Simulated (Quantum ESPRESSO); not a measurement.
## How uniaxial strain moves the moments of ZrFe2

How does uniaxial strain change the magnetic state of ZrFe2?

Calculated with Quantum ESPRESSO 7.5; PBE; plane waves with GBRV 1.5 PBE potentials, no spin-orbit coupling.

### 1. Starting point

The structure is cubic, space group Fd-3m (No. 227). Conventional cell: a = 7.087 Å, b = 7.087 Å, c = 7.087 Å, α = 90.00°, β = 90.00°, γ = 90.00°. Nearest to Zr lie 12 Fe at 2.94 Å and 4 Zr at 3.07 Å. Nearest to Fe lie 6 Fe at 2.51 Å and 6 Zr at 2.94 Å. Farther neighbours are not listed.

The cell comes from the Crystallography Open Database.

The settings of this session are cheaper than careful work needs (see the inputs), so it shows what such settings give, not the properties of the crystal.

### 2. Factor along z 0.94, ferro ++++

Lengths along Cartesian z scale by the factor. Atoms keep their fractional places. Seeded atoms are those given a starting moment.

pw.in

```
&CONTROL
  calculation = 'scf'
  prefix = 'pwscf'
  outdir = './tmp'
  pseudo_dir = './pseudo'
  disk_io = 'nowf'
  tprnfor = .true.
  tstress = .true.
/
&SYSTEM
  ibrav = 0
  celldm(1) = 8
  nat = 6
  ntyp = 2
  ecutwfc = 40
  ecutrho = 400
  nbnd = 62
  occupations = 'smearing'
  smearing = 'fd'
  degauss = 0.00734986
  nspin = 2
  starting_magnetization(1) = 0
  starting_magnetization(2) = 0.175
/
&ELECTRONS
  conv_thr = 1.2d-08
  electron_maxstep = 150
  mixing_beta = 0.3
/
ATOMIC_SPECIES
Zr     91.2240 zr_pbe_v1.uspp.F.UPF
Fe     55.8450 fe_pbe_v1.5.uspp.F.UPF
CELL_PARAMETERS alat
   0.0000000000000    0.8370305653264    0.7868087314068
   0.8370305653264    0.0000000000000    0.7868087314068
   0.8370305653264    0.8370305653264    0.0000000000000
ATOMIC_POSITIONS crystal
Zr      0.0000000000    0.0000000000    0.0000000000
Zr      0.2500000000    0.2500000000    0.2500000000
Fe      0.6250000000    0.6250000000    0.6250000000
Fe      0.1250000000    0.6250000000    0.6250000000
Fe      0.6250000000    0.6250000000    0.1250000000
Fe      0.6250000000    0.1250000000    0.6250000000
K_POINTS automatic
4 4 4 0 0 0
```

Started as:

```sh
$ OMP_NUM_THREADS=1 mpirun -n 2 pw.x -nk 2 -in pw.in > pw.out
```

Output:

```text
Program PWSCF v.7.5 starts

     Message from routine setup:
     using ibrav=0 with symmetry is DISCOURAGED, use correct ibrav instead

     K-points division:     npool     =       2
     Subspace diagonalization in iterative solution of the eigenvalue problem:

     bravais-lattice index     =            0
     lattice parameter (alat)  =       8.0000  a.u.
     unit-cell volume          =     564.4842 (a.u.)^3
     number of atoms/cell      =            6
     number of atomic types    =            2
     number of electrons       =        88.00
     number of Kohn-Sham states=           62
     kinetic-energy cutoff     =      40.0000  Ry
     charge density cutoff     =     400.0000  Ry
     scf convergence threshold =      1.2E-08
     mixing beta               =       0.3000
     number of iterations used =            8  plain     mixing
     Exchange-correlation=  SLA  PW   PBX  PBC
                           (   1   4   3   4   0   0   0)

     celldm(1)=   8.000000  celldm(2)=   0.000000  celldm(3)=   0.000000
     celldm(4)=   0.000000  celldm(5)=   0.000000  celldm(6)=   0.000000

     crystal axes: (cart. coord. in units of alat)
               a(1) = (   0.000000   0.837031   0.786809 )
               a(2) = (   0.837031   0.000000   0.786809 )
               a(3) = (   0.837031   0.837031   0.000000 )

     reciprocal axes: (cart. coord. in units 2 pi/alat)
               b(1) = ( -0.597350  0.597350  0.635478 )
               b(2) = (  0.597350 -0.597350  0.635478 )
               b(3) = (  0.597350  0.597350 -0.635478 )

     PseudoPot. # 1 for Zr read from file:
     zr_pbe_v1.uspp.F.UPF
     Pseudo is Ultrasoft + core correction, Zval = 12.0

     PseudoPot. # 2 for Fe read from file:
     fe_pbe_v1.5.uspp.F.UPF
     Pseudo is Ultrasoft + core correction, Zval = 16.0

     atomic species   valence    mass     pseudopotential
     Zr               12.00    91.22400     Zr( 1.00)
     Fe               16.00    55.84500     Fe( 1.00)

     Starting magnetic structure
     atomic species   magnetization
     Zr              0.000
     Fe              0.175

     16 Sym. Ops., with inversion, found ( 8 have fractional translation)

   Cartesian axes

     site n.     atom                  positions (alat units)
         1        Zr     tau(   1) = (   0.0000000   0.0000000   0.0000000  )
         2        Zr     tau(   2) = (   0.4185153   0.4185153   0.3934044  )
         3        Fe     tau(   3) = (   1.0462882   1.0462882   0.9835109  )
         4        Fe     tau(   4) = (   1.0462882   0.6277729   0.5901065  )
         5        Fe     tau(   5) = (   0.6277729   0.6277729   0.9835109  )
         6        Fe     tau(   6) = (   0.6277729   1.0462882   0.5901065  )

     number of k points=    13  Fermi-Dirac smearing, width (Ry)=  0.0073
                       cart. coord. in units 2pi/alat
        k(    1) = (   0.0000000   0.0000000   0.0000000), wk =   0.0156250
        k(    2) = (   0.1493374   0.1493374  -0.1588696), wk =   0.1250000
        k(    3) = (  -0.2986749  -0.2986749   0.3177392), wk =   0.0625000
        k(    4) = (   0.2986749   0.0000000   0.0000000), wk =   0.0625000
        k(    5) = (  -0.1493374  -0.4480123   0.4766088), wk =   0.2500000
        [... 8 further k-points ...]

     Dense  grid:    76265 G-vectors     FFT dimensions: (  60,  60,  64)

     Smooth grid:    19361 G-vectors     FFT dimensions: (  40,  40,  40)

     Check: negative core charge=   -0.000027
     Generating pointlists ...
     new r_m :   0.2723 (alat units)  2.1785 (a.u.) for type    1
     new r_m :   0.2369 (alat units)  1.8955 (a.u.) for type    2

     Initial potential from superposition of free atoms

     starting charge      83.9957, renormalised to      88.0000

     negative rho (up, down):  6.285E-02 6.296E-02
     Starting wfcs are   78 randomized atomic wfcs

     Self-consistent Calculation

     iteration #  1     ecut=    40.00 Ry     beta= 0.30
     Davidson diagonalization with overlap
     ethr =  1.00E-02,  avg # of iterations =  2.2

     negative rho (up, down):  6.195E-02 6.198E-02

     total energy              =   -1199.04625939 Ry
     estimated scf accuracy    <       4.40234795 Ry

     total magnetization       =     7.03 Bohr mag/cell
     absolute magnetization    =     8.19 Bohr mag/cell

     iteration #  2     ecut=    40.00 Ry     beta= 0.30
     Davidson diagonalization with overlap
     ethr =  5.00E-03,  avg # of iterations =  2.0

     negative rho (up, down):  6.196E-02 6.198E-02

     total energy              =   -1199.14952165 Ry
     estimated scf accuracy    <       5.40032171 Ry

     total magnetization       =     5.58 Bohr mag/cell
     absolute magnetization    =     7.08 Bohr mag/cell

     [... further iterations left out ...]

     iteration # 14     ecut=    40.00 Ry     beta= 0.30
     Davidson diagonalization with overlap
     ethr =  2.67E-10,  avg # of iterations =  2.0

     negative rho (up, down):  6.263E-02 6.151E-02

     total energy              =   -1199.81668600 Ry
     estimated scf accuracy    <       0.00000007 Ry

     total magnetization       =     5.76 Bohr mag/cell
     absolute magnetization    =     8.59 Bohr mag/cell

     iteration # 15     ecut=    40.00 Ry     beta= 0.30
     Davidson diagonalization with overlap
     ethr =  7.47E-11,  avg # of iterations =  1.7

     negative rho (up, down):  6.262E-02 6.151E-02

     Magnetic moment per site  (integrated on atomic sphere of radius R)
     atom   1 (R=0.272)  charge=  9.5482  magn= -0.3642
     atom   2 (R=0.272)  charge=  9.5482  magn= -0.3642
     atom   3 (R=0.237)  charge= 14.3725  magn=  1.7770
     atom   4 (R=0.237)  charge= 14.3725  magn=  1.7770
     atom   5 (R=0.237)  charge= 14.3725  magn=  1.7770
     atom   6 (R=0.237)  charge= 14.3725  magn=  1.7770

     End of self-consistent calculation

     [... lines left out ...]
     the Fermi energy is    17.9926 ev

!    total energy              =   -1199.81668605 Ry
     estimated scf accuracy    <          4.6E-09 Ry
     smearing contrib. (-TS)   =      -0.01295520 Ry
     internal energy E=F+TS    =   -1199.80373085 Ry

     The total energy is F=E-TS. E is the sum of the following terms:
     one-electron contribution =    -579.94873162 Ry
     hartree contribution      =     340.30785206 Ry
     xc contribution           =    -152.50192773 Ry
     ewald contribution        =    -807.66092356 Ry

     total magnetization       =     5.76 Bohr mag/cell
     absolute magnetization    =     8.59 Bohr mag/cell

     convergence has been achieved in  15 iterations

     negative rho (up, down):  6.262E-02 6.151E-02

     Forces acting on atoms (cartesian axes, Ry/au):

     atom    1 type  1   force =     0.00000000    0.00000000    0.00000000
     atom    2 type  1   force =     0.00000000    0.00000000   -0.00000000
     atom    3 type  2   force =     0.00000000   -0.00000000    0.00000000
     atom    4 type  2   force =     0.00000000   -0.00000000   -0.00000000
     atom    5 type  2   force =    -0.00000000    0.00000000    0.00000000
     atom    6 type  2   force =    -0.00000000    0.00000000   -0.00000000

     Total force =     0.000000     Total SCF correction =     0.000000

     Computing stress (Cartesian axis) and pressure

     negative rho (up, down):  6.262E-02 6.151E-02
          total   stress  (Ry/bohr**3)                   (kbar)     P=       63.29
   0.00029250  -0.00000000  -0.00000000           43.03       -0.00       -0.00
  -0.00000000   0.00029250   0.00000000           -0.00       43.03        0.00
  -0.00000000   0.00000000   0.00070573           -0.00        0.00      103.82

=------------------------------------------------------------------------------=
   JOB DONE.
=------------------------------------------------------------------------------=
```

Elapsed: 67 s, on 2 MPI ranks of Arm Neoverse V2, shared host; peak memory 0.48 GiB.

Spin moment in the atom's sphere by atom:

```
atom  spin moment in the atom's sphere (μB)
 Zr1                                  -0.36
 Zr2                                  -0.36
 Fe3                                   1.78
 Fe4                                   1.78
 Fe5                                   1.78
 Fe6                                   1.78
```

Numbers from this step:

```yaml
smearing_term_ts: 0.1763 eV
pressure: 6.329 GPa
magnetization: 5.758 μB
absolute_magnetization: 8.593 μB
final_state: ferrimagnetic
```

### 3. Factor along z 0.94, antiferro ++--

Changes to pw.in since step 2:

```diff
@@ -13,6 +13,6 @@
   nat = 6
-  ntyp = 2
+  ntyp = 3
   ecutwfc = 40
   ecutrho = 400
-  nbnd = 62
+  nbnd = 56
   occupations = 'smearing'
@@ -23,2 +23,3 @@
   starting_magnetization(2) = 0.175
+  starting_magnetization(3) = -0.175
 /
@@ -31,3 +32,4 @@
 Zr     91.2240 zr_pbe_v1.uspp.F.UPF
-Fe     55.8450 fe_pbe_v1.5.uspp.F.UPF
+Fe1    55.8450 fe_pbe_v1.5.uspp.F.UPF
+Fe2    55.8450 fe_pbe_v1.5.uspp.F.UPF
 CELL_PARAMETERS alat
@@ -39,6 +41,6 @@
 Zr      0.2500000000    0.2500000000    0.2500000000
-Fe      0.6250000000    0.6250000000    0.6250000000
-Fe      0.1250000000    0.6250000000    0.6250000000
-Fe      0.6250000000    0.6250000000    0.1250000000
-Fe      0.6250000000    0.1250000000    0.6250000000
+Fe1     0.6250000000    0.6250000000    0.6250000000
+Fe1     0.1250000000    0.6250000000    0.6250000000
+Fe2     0.6250000000    0.6250000000    0.1250000000
+Fe2     0.6250000000    0.1250000000    0.6250000000
 K_POINTS automatic
```

Output:

```text
     [... lines left out ...]
Program PWSCF v.7.5 starts
     [... lines left out ...]
     number of atoms/cell      =            6
     [... lines left out ...]
     number of electrons       =        88.00
     number of Kohn-Sham states=           56
     kinetic-energy cutoff     =      40.0000  Ry
     charge density cutoff     =     400.0000  Ry
     scf convergence threshold =      1.2E-08
     [... lines left out ...]
      4 Sym. Ops., with inversion, found ( 2 have fractional translation)
     [... lines left out ...]
     number of k points=    24  Fermi-Dirac smearing, width (Ry)=  0.0073
     [... lines left out ...]
     iteration # 20     ecut=    40.00 Ry     beta= 0.30
     [... lines left out ...]
     Magnetic moment per site  (integrated on atomic sphere of radius R)
     atom   1 (R=0.272)  charge=  9.5438  magn=  0.0004
     atom   2 (R=0.272)  charge=  9.5438  magn=  0.0004
     atom   3 (R=0.237)  charge= 14.3806  magn=  1.0533
     atom   4 (R=0.237)  charge= 14.3806  magn=  1.0533
     atom   5 (R=0.237)  charge= 14.3805  magn= -1.0582
     atom   6 (R=0.237)  charge= 14.3805  magn= -1.0582
     [... lines left out ...]
     the Fermi energy is    17.8895 ev
!    total energy              =   -1199.78171369 Ry
     estimated scf accuracy    <          9.1E-09 Ry
     smearing contrib. (-TS)   =      -0.02001252 Ry
     [... lines left out ...]
     total magnetization       =    -0.01 Bohr mag/cell
     absolute magnetization    =     4.57 Bohr mag/cell
     convergence has been achieved in  20 iterations
     [... lines left out ...]
     Total force =     0.000002     Total SCF correction =     0.000006
     [... lines left out ...]
          total   stress  (Ry/bohr**3)                   (kbar)     P=        9.80
     [... lines left out ...]
```

Elapsed: 2.4 min, on 2 MPI ranks; peak memory 0.53 GiB.

Spin moment in the atom's sphere by atom:

```
atom  spin moment in the atom's sphere (μB)
 Zr1                                   0.00
 Zr2                                   0.00
 Fe3                                   1.05
 Fe4                                   1.05
 Fe5                                  -1.06
 Fe6                                  -1.06
```

This step gave:

```yaml
smearing_term_ts: 0.2723 eV
pressure: 0.9797 GPa
magnetization: -0.008 μB
absolute_magnetization: 4.567 μB
final_state: antiferromagnetic
```

### 4. Factor along z 0.94, no spin polarisation

pw.in

```
&CONTROL
  calculation = 'scf'
  prefix = 'pwscf'
  outdir = './tmp'
  pseudo_dir = './pseudo'
  disk_io = 'nowf'
  tprnfor = .true.
  tstress = .true.
/
&SYSTEM
  ibrav = 0
  celldm(1) = 8
  nat = 6
  ntyp = 2
  ecutwfc = 40
  ecutrho = 400
  nbnd = 56
  occupations = 'smearing'
  smearing = 'fd'
  degauss = 0.00734986
/
&ELECTRONS
  conv_thr = 1.2d-08
  electron_maxstep = 150
  mixing_beta = 0.3
/
ATOMIC_SPECIES
Zr     91.2240 zr_pbe_v1.uspp.F.UPF
Fe     55.8450 fe_pbe_v1.5.uspp.F.UPF
CELL_PARAMETERS alat
   0.0000000000000    0.8370305653264    0.7868087314068
   0.8370305653264    0.0000000000000    0.7868087314068
   0.8370305653264    0.8370305653264    0.0000000000000
ATOMIC_POSITIONS crystal
Zr      0.0000000000    0.0000000000    0.0000000000
Zr      0.2500000000    0.2500000000    0.2500000000
Fe      0.6250000000    0.6250000000    0.6250000000
Fe      0.1250000000    0.6250000000    0.6250000000
Fe      0.6250000000    0.6250000000    0.1250000000
Fe      0.6250000000    0.1250000000    0.6250000000
K_POINTS automatic
4 4 4 0 0 0
```

Output:

```text
     [... lines left out ...]
Program PWSCF v.7.5 starts
     [... lines left out ...]
     number of atoms/cell      =            6
     [... lines left out ...]
     number of electrons       =        88.00
     number of Kohn-Sham states=           56
     kinetic-energy cutoff     =      40.0000  Ry
     charge density cutoff     =     400.0000  Ry
     scf convergence threshold =      1.2E-08
     [... lines left out ...]
     16 Sym. Ops., with inversion, found ( 8 have fractional translation)
     [... lines left out ...]
     number of k points=    13  Fermi-Dirac smearing, width (Ry)=  0.0073
     [... lines left out ...]
     iteration # 13     ecut=    40.00 Ry     beta= 0.30
     [... lines left out ...]
     the Fermi energy is    17.8547 ev
!    total energy              =   -1199.77211891 Ry
     estimated scf accuracy    <          9.8E-09 Ry
     smearing contrib. (-TS)   =      -0.02466643 Ry
     [... lines left out ...]
     convergence has been achieved in  13 iterations
     [... lines left out ...]
     Total force =     0.000000     Total SCF correction =     0.000000
     [... lines left out ...]
          total   stress  (Ry/bohr**3)                   (kbar)     P=      -19.43
     [... lines left out ...]
```

It took 33 s on 2 MPI ranks; peak memory 0.41 GiB; 65 s of CPU time.

This step gave:

- smearing term TS: 0.3356 eV
- pressure: -1.943 GPa
- final state: non-magnetic (no spin polarisation)

### 5. Factor along z 1.06, ferro ++++

Changes to pw.in since step 4:

```diff
@@ -16,3 +16,3 @@
   ecutrho = 400
-  nbnd = 56
+  nbnd = 62
   occupations = 'smearing'
@@ -20,2 +20,5 @@
   degauss = 0.00734986
+  nspin = 2
+  starting_magnetization(1) = 0
+  starting_magnetization(2) = 0.175
 /
@@ -30,4 +33,4 @@
 CELL_PARAMETERS alat
-   0.0000000000000    0.8370305653264    0.7868087314068
-   0.8370305653264    0.0000000000000    0.7868087314068
+   0.0000000000000    0.8370305653264    0.8872523992460
+   0.8370305653264    0.0000000000000    0.8872523992460
    0.8370305653264    0.8370305653264    0.0000000000000
```

Output:

```text
     [... lines left out ...]
Program PWSCF v.7.5 starts
     [... lines left out ...]
     number of atoms/cell      =            6
     [... lines left out ...]
     number of electrons       =        88.00
     number of Kohn-Sham states=           62
     kinetic-energy cutoff     =      40.0000  Ry
     charge density cutoff     =     400.0000  Ry
     scf convergence threshold =      1.2E-08
     [... lines left out ...]
     16 Sym. Ops., with inversion, found ( 8 have fractional translation)
     [... lines left out ...]
     number of k points=    13  Fermi-Dirac smearing, width (Ry)=  0.0073
     [... lines left out ...]
     iteration # 14     ecut=    40.00 Ry     beta= 0.30
     [... lines left out ...]
     Magnetic moment per site  (integrated on atomic sphere of radius R)
     atom   1 (R=0.288)  charge=  9.7464  magn= -0.5475
     atom   2 (R=0.288)  charge=  9.7464  magn= -0.5475
     atom   3 (R=0.244)  charge= 14.4089  magn=  2.1702
     atom   4 (R=0.244)  charge= 14.4089  magn=  2.1702
     atom   5 (R=0.244)  charge= 14.4089  magn=  2.1702
     atom   6 (R=0.244)  charge= 14.4089  magn=  2.1702
     [... lines left out ...]
     the Fermi energy is    15.7061 ev
!    total energy              =   -1199.80473024 Ry
     estimated scf accuracy    <       0.00000001 Ry
     smearing contrib. (-TS)   =      -0.01165598 Ry
     [... lines left out ...]
     total magnetization       =     6.68 Bohr mag/cell
     absolute magnetization    =    10.80 Bohr mag/cell
     convergence has been achieved in  14 iterations
     [... lines left out ...]
     Total force =     0.000000     Total SCF correction =     0.000000
     [... lines left out ...]
          total   stress  (Ry/bohr**3)                   (kbar)     P=      -96.54
     [... lines left out ...]
```

The job ended after 68 s (2 MPI ranks; peak memory 0.54 GiB).

Read from the output:

- smearing term TS: 0.1586 eV
- pressure: -9.654 GPa
- magnetization: 6.677 μB
- absolute magnetization: 10.80 μB
- final state: ferrimagnetic
- largest moment: 2.170 μB

### 6. The series

The runs not shown differ from these in the moved quantity alone.

Ferrimagnetic means that a moment over 0.15 μB on a transition or rare-earth metal, induced ones included, opposes the net moment. States, by row:

```
c axis     ferro ++++     antiferro ++--  no spin polarisation
  0.94  ferrimagnetic  antiferromagnetic          non-magnetic
  0.97  ferrimagnetic  antiferromagnetic          non-magnetic
     1  ferrimagnetic  antiferromagnetic          non-magnetic
  1.03  ferrimagnetic  antiferromagnetic          non-magnetic
  1.06  ferrimagnetic  antiferromagnetic          non-magnetic
```

The largest site moment by c axis:

```
c axis (factor)  ferro ++++ (μB)  antiferro ++-- (μB)
         0.9400             1.78                 1.06
         0.9700             1.89                 1.18
         1.0000             2.02                 1.31
         1.0300             2.11                 1.42
         1.0600             2.17                 1.53
```

Energy less that of the parallel start against c axis; values in meV a seeded atom:

```
c axis (factor)  antiferro ++--  no spin polarisation
         0.9400             119                   152
         0.9700             145                   188
         1.0000             171                   227
         1.0300             196                   265
         1.0600             216                   301
```

Table of energy over the lowest by c axis; values in meV an atom:

```
c axis (factor)  ferro ++++  antiferro ++--  no spin polarisation
         0.9400        19.8            99.1                   121
         0.9700       0.713            97.5                   126
         1.0000           0             114                   151
         1.0300        15.9             146                   193
         1.0600        46.9             191                   248
```

### 7. What came out

```
moment, parallel start       : 1.78 to 2.17 μB
states met from these starts : antiferromagnetic and ferrimagnetic
```

In words: The moment of the parallel start goes from 1.78 μB at 0.94 to 2.17 μB at 1.06. The net moment of the cell goes from 5.76 to 6.68 μB. The radius of the spheres follows the nearest distance, so part of the change of the site moments is the spheres'. The largest moment of the start antiferro ++-- lies between 1.06 and 1.53 μB. The start antiferro ++-- lies over the parallel one at every finished point, by 119 to 216 meV a seeded atom. Energies are free energies at an electronic temperature of 1160 K, which lowers moments and differences where the moments are itinerant.

[Logs and program files are shortened in this print: banners, set-up blocks, solver, clock and traceback lines can be left out without a mark of their own.]

[Logs are printed without paths, hosts, clocks, repeated set-up lines and the standing remarks that a program may print on its own settings, such as how far it seeks lower states.]

[Hosts, paths, dates, database ids (printed as entryN), source tags and the programs' standing remarks are cut or masked in the printed files.]

[Where a cell is said to come from a database of computed structures, the database is the Materials Project.]
